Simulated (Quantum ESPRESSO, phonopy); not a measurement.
# ZrB2: optical frequency at Gamma without the LO-TO term, mode 6 against V/V0, fitted and tested on a withheld row

System: ZrB2, 1 Zr and 2 B in the cell, space group P6/mmm. Cell as run: a = 3.156, b = 3.156, c = 3.505 Å, angles 90.0, 90.0, 120.0°, 3 atoms. From the study “Grüneisen parameters and expansion of ZrB2 (P6/mmm)”.

Method: DFT PBEsol, scalar-relativistic, plane waves, GBRV ultrasoft pseudopotentials (Quantum ESPRESSO 7.5). Settings shared by all rows: cutoff 40 Ry. The q-mesh is coarse, and the expansion can converge slowly with it.

Results; the value marked ? is withheld:

| V/V0 | optical frequency at Gamma without the LO-TO term, mode 6 (cm⁻¹) |
| --- | --- |
| 0.97 | 510.18 |
| 0.985 | 496.22 |
| 1 | 482.48 |
| 1.015 | 469.06 |
| 1.03 | ? |
| 1.05 | 438.57 |

**Question.** What optical frequency at Gamma without the LO-TO term, mode 6 should the row at V/V0 = 1.03 hold? Fit a suitable law to the other rows.

**Law.** A mode with a constant Grüneisen parameter γ obeys ln ω = const − γ ln V, a straight line in u = ln(V/1.015). In symbols, ln ω = c0 + c1 u, with optical frequency at Gamma without the LO-TO term, mode 6 in cm⁻¹.

**Fit.** Least squares on 5 rows: the means are -0.0112674 for u and 6.17098 for ln ω; the sums about the means are Sxx = 0.00369282 and Sxy = -0.00705845. So c1 = Sxy/Sxx = -1.9114 and c0 = 6.17098 − c1 × (-0.0112674) = 6.14944.

| V/V0 | u | ln ω | computed | fit | computed − fit |
| --- | --- | --- | --- | --- | --- |
| 0.97 | -0.045348 | 6.2348 | 510.18 | 510.872 | -0.692 |
| 0.985 | -0.030002 | 6.2070 | 496.22 | 496.104 | 0.116 |
| 1 | -0.014889 | 6.1789 | 482.48 | 481.978 | 0.502 |
| 1.015 | 0 | 6.1507 | 469.06 | 468.455 | 0.605 |
| 1.05 | 0.033902 | 6.0835 | 438.57 | 439.062 | -0.492 |

The slope gives γ = −c1 = 1.91: the frequency falls as the cell expands.

**Prediction.** At V/V0 = 1.03, u = 0.01467, the fit gives ln ω = 6.1214, so the law predicts 455.502 cm⁻¹. The computed value is 455.83 cm⁻¹, 0.328 above the prediction (0.1 % of it). The row lies between fitted rows, so this is an interpolation.

Wall times in the study that this comes from, which may hold more runs than are used here (Quantum ESPRESSO's pw.x, PBEsol, ZrB2, cutoff 40 Ry), on shared hosts:

| run | atoms | k-mesh | supercell | hardware | runs | wall time |
| --- | --- | --- | --- | --- | --- | --- |
| SCF | 3 | 6×6×6 | – | 8 MPI ranks of Arm Neoverse V1 | 1 | 1.8 s |
| cell relaxation | 3 | 15×15×10 | – | 8 MPI ranks of Arm Neoverse V1 | 1 | 22 s |
| SCF | 3 | 16×16×10 | – | 8 MPI ranks of Arm Neoverse V1 | 6 | 5.4 to 6 s each |
| SCF | 24 in the unit cell | 6×6×5 | 2×2×2 | 4 MPI ranks of Arm Neoverse V1 | 7 | 7.1 to 13 min each |
| cell relaxation | 3 | 16×16×10 | – | 8 MPI ranks of Arm Neoverse V1 | 5 | 18 to 19 s each |

[Hosts, paths, dates, database ids (printed as entryN), source tags and the programs' standing remarks are cut or masked in the printed files.]

[A step with changed settings may run another functional than the one named; its input shows which.]
